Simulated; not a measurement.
# The substitutional impurity S_P in P4Ru (P2_1/c) at charge +1

Wanted: the geometry of S_P at charge +1 in P4Ru (P2_1/c), and the states that it brings. We take a cell of 40 host atoms with 1 P taken out and 1 S put in.

Program: an electronic-structure code. Level of theory: plane-wave PAW DFT, PBEsol; relaxation and single points of a defect supercell at fixed charge in a uniform background. Results are calculated unless marked as measured.

### 1. The structure

The cell holds 40 atoms: 31 P, 1 S and 8 Ru. Its edges and angles: a = 10.220 Å, b = 9.100 Å, c = 10.220 Å, α = 122.6°, β = 125.8°, γ = 85.8°. It derives from P4Ru (space group P2_1/c). Nearest the centre at fractional (0.722, 0.770, 0.740): S16 at 0.00 Å, P20 at 2.18 Å, P23 at 2.19 Å, Ru36 at 2.35 Å, Ru37 at 2.36 Å, P10 at 3.06 Å, P12 at 3.06 Å, P32 at 3.22 Å. The cell carries charge +1.

Known beforehand: the electronic dielectric constant, principal values (17.70, 18.71, 19.61), and the static one, principal values (21.50, 23.86, 24.71), computed on the host (DFPT, PBEsol).

The cell's shortest repeat is 9.1 Å.

### 2. Relaxation, PBEsol

The atoms start from small random displacements. Forces are taken at the zone centre alone. The cell holds 1 electron fewer than the neutral one, with a uniform background that keeps it neutral on the whole.

The input, qp1.relax/input.yaml:

```yaml
crystal:
  lattice:
    - [-5.82470185, 4.6579834, 6.98691031]
    - [3.49999302, -4.6579834, 6.99059165]
    - [5.82470185, 4.6579834, -6.98691031]
  atoms:
    - { symbol: P, position: [0.03016616, 0.01976749, 0.7980737] }
    - { symbol: P, position: [0.03016616, 0.51976749, 0.2980737] }
    - { symbol: P, position: [0.53016616, 0.01976749, 0.2980737] }
    - { symbol: P, position: [0.53016616, 0.51976749, 0.7980737] }
    - { symbol: P, position: [0.27830621, 0.23023251, 0.26039866] }
    - { symbol: P, position: [0.27830621, 0.73023251, 0.76039866] }
    - { symbol: P, position: [0.77830621, 0.23023251, 0.76039866] }
    - { symbol: P, position: [0.77830621, 0.73023251, 0.26039866] }
    - { symbol: P, position: [0.46983384, 0.48023251, 0.2019263] }
    - { symbol: P, position: [0.46983384, 0.98023251, 0.7019263] }
    - { symbol: P, position: [0.96983384, 0.48023251, 0.7019263] }
    - { symbol: P, position: [0.96983384, 0.98023251, 0.2019263] }
    - { symbol: P, position: [0.22169379, 0.26976749, 0.73960134] }
    - { symbol: P, position: [0.22169379, 0.76976749, 0.23960134] }
    - { symbol: P, position: [0.72169379, 0.26976749, 0.23960134] }
    - { symbol: P, position: [0.72169379, 0.76976749, 0.73960134] }
    - { symbol: P, position: [0.13012767, 0.26726427, 0.48503912] }
    - { symbol: P, position: [0.13012767, 0.76726427, 0.98503912] }
    - { symbol: P, position: [0.63012767, 0.26726427, 0.98503912] }
    - { symbol: P, position: [0.63012767, 0.76726427, 0.48503912] }
    - { symbol: P, position: [0.21777485, 0.48273573, 0.1128634] }
    - { symbol: P, position: [0.21777485, 0.98273573, 0.6128634] }
    - { symbol: P, position: [0.71777485, 0.48273573, 0.6128634] }
    - { symbol: P, position: [0.71777485, 0.98273573, 0.1128634] }
    - { symbol: P, position: [0.36987233, 0.23273573, 0.51496088] }
    - { symbol: P, position: [0.36987233, 0.73273573, 0.01496088] }
    - { symbol: P, position: [0.86987233, 0.23273573, 0.01496088] }
    - { symbol: P, position: [0.86987233, 0.73273573, 0.51496088] }
    - { symbol: P, position: [0.28222515, 0.01726427, 0.8871366] }
    - { symbol: P, position: [0.28222515, 0.51726427, 0.3871366] }
    - { symbol: P, position: [0.78222515, 0.01726427, 0.3871366] }
    - { symbol: P, position: [0.78222515, 0.51726427, 0.8871366] }
    - { symbol: Ru, position: [0.0, 0.25, 0.75] }
    - { symbol: Ru, position: [0.0, 0.75, 0.25] }
    - { symbol: Ru, position: [0.5, 0.25, 0.25] }
    - { symbol: Ru, position: [0.5, 0.75, 0.75] }
    - { symbol: Ru, position: [0.0, 0.0, 0.0] }
    - { symbol: Ru, position: [0.0, 0.5, 0.5] }
    - { symbol: Ru, position: [0.5, 0.0, 0.5] }
    - { symbol: Ru, position: [0.5, 0.5, 0.0] }
  supercell: [1, 1, 1]
  defects: [{ substitution: { at: 15, symbol: S } }]
total_charge: 1
basis:
  ecutwfc: 420
  xc_grid: 2
hamiltonian:
  xc: pbesol
kpoints:
  mp_grid: { grid: [1, 1, 1] }
scf:
  occupations: { method: fixed }
  max_iter: 100
output:
  forces: true
  charged_corrections:
    epsilon: [[18.16, 0.0, 0.5], [0.0, 19.61, 0.0], [0.5, 0.0, 18.25]]
    static_epsilon: [[23.64, 0.0, 0.68], [0.0, 24.71, 0.0], [0.68, 0.0, 21.72]]
relax:
  f_tol: 0.01
  max_steps: 80
  random_displacement: { seed: 6645 }
checkpoint:
  write: "../qp1.relax.run"
  compress: false
  write_wavefunctions: true
  write_every: 100000
```

Launch:

```sh
$ dft run input.yaml --threads 2 --pin off --max-ram 3768MiB --backend cpu --events-out ev --progress --plain --runs-dir out
```

Numbers of over 12 decimals in the logs are rounded to 6 here.

Log:

```text
[... repeated set-up lines and file paths are left out, and long positions are rounded to six places ...]
Engine: dft, aarch64-unknown-linux-gnu
Pseudopotentials: kind: paw
Pseudopotential: P, paw, valence charge 5, recommended cutoff 420 eV (normal), P.paw
Pseudopotential: S, paw, valence charge 6, recommended cutoff 420 eV (normal), S.paw
Pseudopotential: Ru, paw, valence charge 16, recommended cutoff 420 eV (normal), Ru.paw
Functional definition: PBEsol
  exchange = pbesol_x
  correlation = pbesol_c
Crystal: 40 atoms, lattice volume = 607.143 Å³
Basis set: ecut = 420 eV, 11855 PW (Γ), exchange–correlation on 144×128×144 points (8 copies of the dense FFT grid, shifted against one another)
Bands: 184, of which v1, the nominal top of the filled ones, is band 144 counted from 1 (143 counted from 0)
Symmetry: 1 space group operations
k-points: 1
Non-local potential: P, projectors of the file, l = 0: 2, l = 1: 2, l = 2: 2
Non-local potential: S, projectors of the file, l = 0: 2, l = 1: 2, l = 2: 2
Non-local potential: Ru, projectors of the file, l = 0: 3, l = 1: 2, l = 2: 2, l = 3: 1
PAW form: soft (Blöchl's): semilocal exchange-correlation on the pseudo side does not see the compensation charge
PAW frozen core: P, regenerated for the run's functional, and the local potential with it (the file was generated under x = pbe(κ = 0.804, μ = 0.219515), c = pbe(β = 0.066725))
PAW frozen core: S, regenerated for the run's functional, and the local potential with it (the file was generated under x = pbe(κ = 0.804, μ = 0.219515), c = pbe(β = 0.066725))
PAW frozen core: Ru, regenerated for the run's functional, and the local potential with it (the file was generated under x = pbe(κ = 0.804, μ = 0.219515), c = pbe(β = 0.066725))
PAW one-centre angular grid: P, 110 points (default); XC on 64 Gauss nodes
PAW one-centre angular grid: S, 110 points (default); XC on 64 Gauss nodes
PAW one-centre angular grid: Ru, 590 points (default); XC on 64 Gauss nodes
Initial density: superposition of atomic densities (neutral atoms scaled as one to the charged cell's electrons: chi_scale 0, normalization atom), corrected by the library's trained network
Initial wavefunctions: pseudopotential atomic-orbital guess
Functional: x = pbesol(κ = 0.804, μ = 0.123457), c = pbesol(β = 0.046)
SCF iter   1: F=—  HF=-70387.929780 eV  |F-HF|=—  |Δ(HF+E_count)|=         —  Δρ=1.71e-2  dr2=2.73e0  ethr=1.77e-3  ⟨swp⟩=5.0  Hψ=627  notcnv=0  defer=36
preconditioner: auto → Resta (q_TF=auto, 2.409 Å⁻¹)  ε∞=8.0  [insulator: Δε(μ)=0.683 eV  Ē_g=8.504 eV  n_scr=138 (ndim 8)  ℏωp=22.6 eV  f_vac=0.000  ε∞_Penn≈8.0]
SCF iter   2: F=—  HF=-70387.578079 eV  |F-HF|=—  |Δ(HF+E_count)|=   3.52e-1  Δρ=9.28e-3  dr2=6.62e-1  ethr=9.49e-4  ⟨swp⟩=3.0  Hψ=257  notcnv=0  defer=38
SCF iter   3: F=—  HF=-70387.496758 eV  |F-HF|=—  |Δ(HF+E_count)|=   8.13e-2  Δρ=3.59e-3  dr2=5.05e-2  ethr=2.30e-4  ⟨swp⟩=2.0  Hψ=217  notcnv=0  defer=38
SCF iter   4: F=—  HF=-70387.488922 eV  |F-HF|=—  |Δ(HF+E_count)|=   7.84e-3  Δρ=1.34e-3  dr2=2.26e-2  ethr=1.75e-5  ⟨swp⟩=3.0  Hψ=288  notcnv=0  defer=38
SCF iter   5: F=—  HF=-70387.486805 eV  |F-HF|=—  |Δ(HF+E_count)|=   2.12e-3  Δρ=4.43e-4  dr2=1.57e-3  ethr=7.86e-6  ⟨swp⟩=2.0  Hψ=211  notcnv=0  defer=38
SCF iter   6: F=—  HF=-70387.487217 eV  |F-HF|=—  |Δ(HF+E_count)|=   4.12e-4  Δρ=1.35e-4  dr2=1.78e-4  ethr=5.45e-7  ⟨swp⟩=3.0  Hψ=334  notcnv=0  defer=38
SCF iter   7: F=—  HF=-70387.487225 eV  |F-HF|=—  |Δ(HF+E_count)|=   8.25e-6  Δρ=1.30e-4  dr2=2.07e-4  ethr=6.19e-8  ⟨swp⟩=2.0  Hψ=269  notcnv=0  defer=38
SCF iter   8: F=—  HF=-70387.487206 eV  |F-HF|=—  |Δ(HF+E_count)|=   1.95e-5  Δρ=3.22e-5  dr2=5.75e-6  ethr=6.19e-8  ⟨swp⟩=2.0  Hψ=209  notcnv=0  defer=38
SCF iter   9: F=—  HF=-70387.487206 eV  |F-HF|=—  |Δ(HF+E_count)|=   4.22e-7  Δρ=1.48e-5  dr2=2.57e-6  ethr=8.68e-10  ⟨swp⟩=5.0  Hψ=565  notcnv=0
SCF iter  10: F=-70387.487205 eV  HF=-70387.487206 eV  |F-HF|=3.88e-7  |Δ(HF+E_count)|=   1.71e-7  Δρ=6.86e-6  dr2=4.97e-7  ethr=8.68e-10  ⟨swp⟩=5.0  Hψ=517  notcnv=0
SCF 1 converged in 10 iterations: F = -70387.487205 eV  dr2 = 4.97e-7
  greatest PAW one-centre occupation: 0.999 electrons in one spin orbital (limit 2), on the Ru atom at site 35 (counted from 0), in its partial waves of l = 0
relax step   1: F+E_penalty+E_count = -70387.48720537 eV  Δ(F+E_penalty+E_count) = +0.000e0 eV  max|allowed force component| = 1.768e0 eV/Å  Δτ_max = 0.0000 Å  (10 SCF iters, dr2 threshold 2.50e-6 eV, accepted)
[... the SCF cycles and remarks between the steps are left out from here to the last step ...]
relax step   2: F+E_penalty+E_count = -70388.56988711 eV  Δ(F+E_penalty+E_count) = -1.083e0 eV  max|allowed force component| = 8.336e-1 eV/Å  Δτ_max = 0.1491 Å  (8 SCF iters, dr2 threshold 1.00e-4 eV, accepted)
relax step   3: F+E_penalty+E_count = -70388.87057085 eV  Δ(F+E_penalty+E_count) = -3.007e-1 eV  max|allowed force component| = 1.609e-1 eV/Å  Δτ_max = 0.0785 Å  (7 SCF iters, dr2 threshold 4.34e-5 eV, accepted)
relax step   4: F+E_penalty+E_count = -70388.88094767 eV  Δ(F+E_penalty+E_count) = -1.038e-2 eV  max|allowed force component| = 8.400e-2 eV/Å  Δτ_max = 0.0213 Å  (8 SCF iters, dr2 threshold 1.62e-6 eV, accepted)
relax step   5: F+E_penalty+E_count = -70388.88389687 eV  Δ(F+E_penalty+E_count) = -2.949e-3 eV  max|allowed force component| = 1.597e-2 eV/Å  Δτ_max = 0.0086 Å  (7 SCF iters, dr2 threshold 4.41e-7 eV, accepted)
SCF iter   1: F=—  HF=-70388.883560 eV  |F-HF|=—  |Δ(HF+E_count)|=         —  Δρ=2.20e-4  dr2=1.45e-4  ethr=4.95e-7  ⟨swp⟩=5.0  Hψ=352  notcnv=0  defer=38
SCF iter   2: F=—  HF=-70388.883556 eV  |F-HF|=—  |Δ(HF+E_count)|=   3.48e-6  Δρ=1.17e-4  dr2=3.78e-5  ethr=5.04e-8  ⟨swp⟩=2.0  Hψ=195  notcnv=0  defer=38
SCF iter   3: F=—  HF=-70388.884052 eV  |F-HF|=—  |Δ(HF+E_count)|=   4.96e-4  Δρ=5.67e-5  dr2=4.02e-5  ethr=1.31e-8  ⟨swp⟩=2.0  Hψ=284  notcnv=0  defer=38
SCF iter   4: F=—  HF=-70388.884048 eV  |F-HF|=—  |Δ(HF+E_count)|=   3.77e-6  Δρ=1.24e-5  dr2=1.66e-6  ethr=1.31e-8  ⟨swp⟩=2.0  Hψ=210  notcnv=0  defer=38
SCF iter   5: F=—  HF=-70388.884048 eV  |F-HF|=—  |Δ(HF+E_count)|=   1.49e-7  Δρ=4.07e-6  dr2=1.72e-7  ethr=5.77e-10  ⟨swp⟩=2.0  Hψ=292  notcnv=0  defer=38
SCF iter   6: F=-70388.884048 eV  HF=-70388.884048 eV  |F-HF|=7.72e-8  |Δ(HF+E_count)|=   9.84e-9  Δρ=2.80e-6  dr2=8.98e-8  ethr=3.47e-11  ⟨swp⟩=5.0  Hψ=539  notcnv=0
SCF 6 converged in 6 iterations: F = -70388.884048 eV  dr2 = 8.98e-8
relax step   6: F+E_penalty+E_count = -70388.88404764 eV  Δ(F+E_penalty+E_count) = -1.508e-4 eV  max|allowed force component| = 5.665e-3 eV/Å  Δτ_max = 0.0023 Å  (6 SCF iters, accepted)
NSCF: frozen V_eff on 1 k-points
the band table was solved once a step of the walk had ended and its energy, with any forces and stress, was formed, with the checks that follow a solve (904 applications of the Hamiltonian). They found nothing against the state; [...]
SCF converged after 6 iterations
Free energy (F): -70388.884048 eV
Harris-Foulkes:  -70388.884048 eV  (|F-HF|=7.72e-8)
Internal energy: -70388.884048 eV  (E = F + TS)
E sigma→0 (E₀):  -70388.884048 eV
Fermi energy:    11.903127 eV
--- Per-component energies (eV) ---
  E_band       = -1002.815487
  E_kinetic    = 6463.717034
  E_local      = -19243.985000  (includes V_loc(G=0)·N_el)
  E_nonlocal   = 3824.484436
  E_hartree    = 6944.958376
  E_xc         = -3530.804139
  E_vxc        = -3915.702930  (∫ρ·V_xc dr)
  E_paw        = -44957.276802  (= ΣΔE_a)
  E_vpaw       = -2021.229025  (= ΣTr[D̂ρ^β])
  E_aug_tail   = -0.001458  (compensation charges beyond the density's cutoff)
  E_ewald      = -19893.493788
  E_core_change = 3.517295  (= ΣΔE_core)
  E_smearing   = -0.000000  (= −TS)
  E_closure    = -0.000000  (closes the sum)
  E_deformation_potential = 18.358988  (in the stress; not in F)
  Σ components = -70388.884048   (vs F -70388.884048, Δ=0.00e0)
--- Forces (eV/Å), atoms counted from 1 ---
  atom   1  P     -0.00129866     0.00047891     0.00170397
  atom   2  P     -0.00246303    -0.00053458    -0.00004395
  atom   3  P     -0.00097508     0.00170500     0.00037297
  atom   4  P     -0.00094959     0.00014552    -0.00083618
  atom   5  P     -0.00077733    -0.00079932    -0.00070536
  atom   6  P      0.00173923    -0.00086803     0.00104240
  atom   7  P      0.00024705    -0.00020828    -0.00051685
  atom   8  P      0.00297015     0.00048467     0.00188003
  atom   9  P      0.00036438     0.00006998    -0.00099516
  atom  10  P     -0.00165888     0.00173062    -0.00151661
  atom  11  P     -0.00043420    -0.00106595     0.00170644
  atom  12  P     -0.00069376    -0.00111856    -0.00019757
  atom  13  P      0.00227063     0.00085158     0.00086340
  atom  14  P     -0.00027023     0.00092612    -0.00101394
  atom  15  P     -0.00014372     0.00010536     0.00173816
  atom  16  S     -0.00566532     0.00012287    -0.00253821
  atom  17  P      0.00059502    -0.00106868    -0.00065966
  atom  18  P     -0.00044350    -0.00147918    -0.00009358
  atom  19  P      0.00152194    -0.00103389     0.00114733
  atom  20  P     -0.00036236     0.00124721     0.00057870
  atom  21  P      0.00141191     0.00057067     0.00001262
  atom  22  P      0.00153082     0.00215115    -0.00022695
  atom  23  P      0.00171411     0.00042577     0.00148913
  atom  24  P      0.00172241     0.00082477    -0.00136564
  atom  25  P     -0.00050687    -0.00036068    -0.00049556
  atom  26  P      0.00078213     0.00018796     0.00062264
  atom  27  P      0.00007672     0.00023849     0.00031442
  atom  28  P      0.00053893     0.00079947     0.00112354
  atom  29  P     -0.00167501    -0.00202929     0.00056933
  atom  30  P     -0.00144627    -0.00012322    -0.00044751
  atom  31  P      0.00061936    -0.00103077    -0.00001372
  atom  32  P     -0.00054170    -0.00186634    -0.00011307
  atom  33  Ru     0.00205008     0.00073138     0.00054940
  atom  34  Ru     0.00007844     0.00140621     0.00163157
  atom  35  Ru     0.00289157    -0.00123765     0.00023246
  atom  36  Ru     0.00037360     0.00049814    -0.00147345
  atom  37  Ru    -0.00431162     0.00008540    -0.00046550
  atom  38  Ru     0.00139138    -0.00055554    -0.00194419
  atom  39  Ru    -0.00048978     0.00175049     0.00033582
  atom  40  Ru     0.00020410    -0.00213413    -0.00221719
  max |Σ_I F_I| component: 3.45e-5 eV/Å
--- Charged-cell corrections in eV (Makov–Payne, q = +1.000 e, ε = [[23.640, 0.000, 0.680], [0.000, 24.710, 0.000], [0.680, 0.000, 21.720]]) ---
  F (periodic)     = -70388.884048  (uncorrected; the corrections below are reported, never added to it)
  E_corr1          = +0.104958  (monopole, q²α_M/2ε̄L, of the cell on which ε is isotropic)
  F Makov-Payne    = -70388.779090  (F + E_corr1; no measured alignment; for a localised charge, not one spread in a band: unchecked)
  no potential alignment in this run, which stands beside a crystal: run the host's input off dft write-host-input, and read the two finished runs by dft place-levels (neither reads a slab, a wire or a sheet, whose cell leaves a vacuum)
--- Band table (eV) ---
  k-point 0: bands = ["-60.3523", "-60.3477", "-60.3423", "-60.3157", [... 176 left out ...] "16.2430", "16.2582", "16.2970", "16.3852"]
--- Relaxed structure (6 steps of the walk, 6 accepted, 0 SCFs on fresh bases) ---
  F+E_penalty+E_count = -70388.88404764 eV   max|allowed force component| = 5.665e-3 eV/Å
  atoms:
    - { symbol: P, position: [0.036070, 0.023798, 0.801167] }
    - { symbol: P, position: [0.033880, 0.521827, 0.299718] }
    - { symbol: P, position: [0.535119, 0.020901, 0.300482] }
    - { symbol: P, position: [0.532592, 0.520163, 0.798598] }
    - { symbol: P, position: [0.277257, 0.227580, 0.261268] }
    - { symbol: P, position: [0.281539, 0.730435, 0.762694] }
    - { symbol: P, position: [0.779576, 0.231258, 0.765072] }
    - { symbol: P, position: [0.779449, 0.730858, 0.264460] }
    - { symbol: P, position: [0.463908, 0.478322, 0.198328] }
    - { symbol: P, position: [0.465538, 0.981004, 0.700254] }
    - { symbol: P, position: [0.967133, 0.482777, 0.700428] }
    - { symbol: P, position: [0.964016, 0.978510, 0.197844] }
    - { symbol: P, position: [0.219189, 0.272120, 0.735438] }
    - { symbol: P, position: [0.221288, 0.771371, 0.236546] }
    - { symbol: P, position: [0.721256, 0.272568, 0.237544] }
    - { symbol: S, position: [0.718486, 0.762781, 0.725971] }
    - { symbol: P, position: [0.125842, 0.264541, 0.477141] }
    - { symbol: P, position: [0.129644, 0.767280, 0.981084] }
    - { symbol: P, position: [0.627085, 0.266069, 0.980086] }
    - { symbol: P, position: [0.626135, 0.764785, 0.472360] }
    - { symbol: P, position: [0.213121, 0.485628, 0.111500] }
    - { symbol: P, position: [0.214298, 0.986415, 0.612074] }
    - { symbol: P, position: [0.713570, 0.479487, 0.609050] }
    - { symbol: P, position: [0.713706, 0.986424, 0.112913] }
    - { symbol: P, position: [0.371013, 0.234039, 0.519833] }
    - { symbol: P, position: [0.373620, 0.736328, 0.020090] }
    - { symbol: P, position: [0.871619, 0.237107, 0.021330] }
    - { symbol: P, position: [0.875731, 0.737142, 0.522425] }
    - { symbol: P, position: [0.286436, 0.015650, 0.885995] }
    - { symbol: P, position: [0.283039, 0.513340, 0.384364] }
    - { symbol: P, position: [0.786113, 0.016307, 0.387636] }
    - { symbol: P, position: [0.785108, 0.516708, 0.889332] }
    - { symbol: Ru, position: [-0.000774, 0.252626, 0.749920] }
    - { symbol: Ru, position: [-9.108604876439941e-5, 0.750709, 0.249559] }
    - { symbol: Ru, position: [0.500843, 0.252612, 0.252600] }
    - { symbol: Ru, position: [0.498849, 0.748612, 0.748190] }
    - { symbol: Ru, position: [0.000892, 0.000578, -0.000968] }
    - { symbol: Ru, position: [0.001631, 0.501503, 0.500345] }
    - { symbol: Ru, position: [0.502107, -0.002036, 0.500322] }
    - { symbol: Ru, position: [0.498880, 0.501177, -0.000283] }
```

Wall time 43 s (2 threads of Arm Neoverse V2, shared host); peak memory 0.74 GiB.

Step by step:

| step | energy less that of the first step (eV) | largest force component (eV/Å) |
| --- | --- | --- |
| 1 | 0.0000 | 1.7684 |
| 2 | -1.0827 | 0.8336 |
| 3 | -1.3834 | 0.1609 |
| 4 | -1.3937 | 0.0840 |
| 5 | -1.3967 | 0.0160 |
| 6 | -1.3968 | 0.0057 |

The atoms that moved most (Å, from the sites as typed, ahead of the random displacement, the mean shift of all atoms taken out):

| atom | dx | dy | dz | length |
| --- | --- | --- | --- | --- |
| S16 | -0.084 | -0.040 | 0.017 | 0.094 |
| P20 | -0.058 | -0.060 | 0.036 | 0.091 |
| P28 | 0.026 | 0.048 | 0.012 | 0.056 |
| P27 | 0.044 | 0.023 | -0.009 | 0.050 |
| P1 | -0.001 | 0.029 | 0.041 | 0.050 |
| P24 | 0.038 | -0.030 | -0.010 | 0.050 |
| P29 | -0.035 | 0.028 | 0.019 | 0.049 |
| P21 | 0.031 | -0.035 | -0.010 | 0.048 |

The relaxed structure:

```xyz
40
Lattice="-5.8247 4.6580 6.9869 3.5000 -4.6580 6.9906 5.8247 4.6580 -6.9869" Properties=species:S:1:pos:R:3 pbc="T T T"
P     4.5398    3.7890   -5.1793
P     3.3748   -0.8768    1.7905
P    -1.2935    3.7949    1.7855
P     3.3700    3.7777    1.7777
P     0.7034    1.4484    1.7026
P     5.3591    1.4617    1.7444
P     0.7249    6.1177    1.7180
P    -0.4417    1.4582    8.7073
P     0.1272    0.8567    5.1993
P     4.8007    0.8607    5.2179
P     0.1362    5.5187    5.2383
P    -1.0379    0.8540   12.1935
P     3.9594    3.1791   -1.7047
P     2.7887   -1.4605    5.2857
P    -1.8635    3.1965    5.2851
S     2.7133    3.1752    5.2800
P     2.9721    1.5765   -0.6052
P     7.6449    1.5998   -0.5852
P     2.9874    6.2468   -0.6064
P     1.7810    1.5544    6.4207
P     1.1078   -0.7500    4.1048
P     5.7694   -0.7455    4.1164
P     1.0694    3.9273    4.0822
P    -0.0470   -0.7444   11.0934
P     1.6860    3.0594    0.5963
P     0.5179   -1.5959    7.6174
P    -4.1228    3.0549    7.5984
P     0.5221    3.0790    7.6216
P     3.5470    5.3883   -4.0797
P     2.3869    0.7176    2.8806
P    -2.2639    5.3913    2.8981
P     2.4156    5.3927    2.8839
Ru    5.2568    2.3128   -3.4790
Ru    4.0816   -2.3348    3.5036
Ru   -0.5618    2.3329    3.5004
Ru    4.0725    2.3217    3.4911
Ru   -0.0088   -0.0030    0.0170
Ru    4.6601    0.0022    0.0213
Ru   -0.0175    4.6788   -0.0018
Ru   -1.1534   -0.0120    6.9911
```

The largest force component ends at 0.0057 eV/Å, within the tolerance of 0.01 eV/Å. The energy fell by 1.40 eV, counted from the randomly displaced start.

Neighbours of S16 at the end:

| atom | distance (Å) |
| --- | --- |
| P23 | 2.169 |
| P20 | 2.190 |
| Ru36 | 2.403 |
| Ru37 | 2.404 |
| P10 | 3.117 |
| P12 | 3.125 |
| P28 | 3.208 |
| P32 | 3.278 |

(Part 1 of 2 ends here.)

[Logs are printed without paths, hosts, clocks, repeated set-up lines and the standing remarks that a program may print on its own settings, such as how far it seeks lower states.]

[Hosts, paths, dates, database ids (printed as entryN), source tags and the programs' standing remarks are cut or masked in the printed files.]

[A defect's name tells the site on which it was built; relaxed atoms can leave that site.]

[For some hosts the program warned that the k-mesh of the response run may be too coarse for force constants and the static dielectric constant; such warnings are not shown here.]
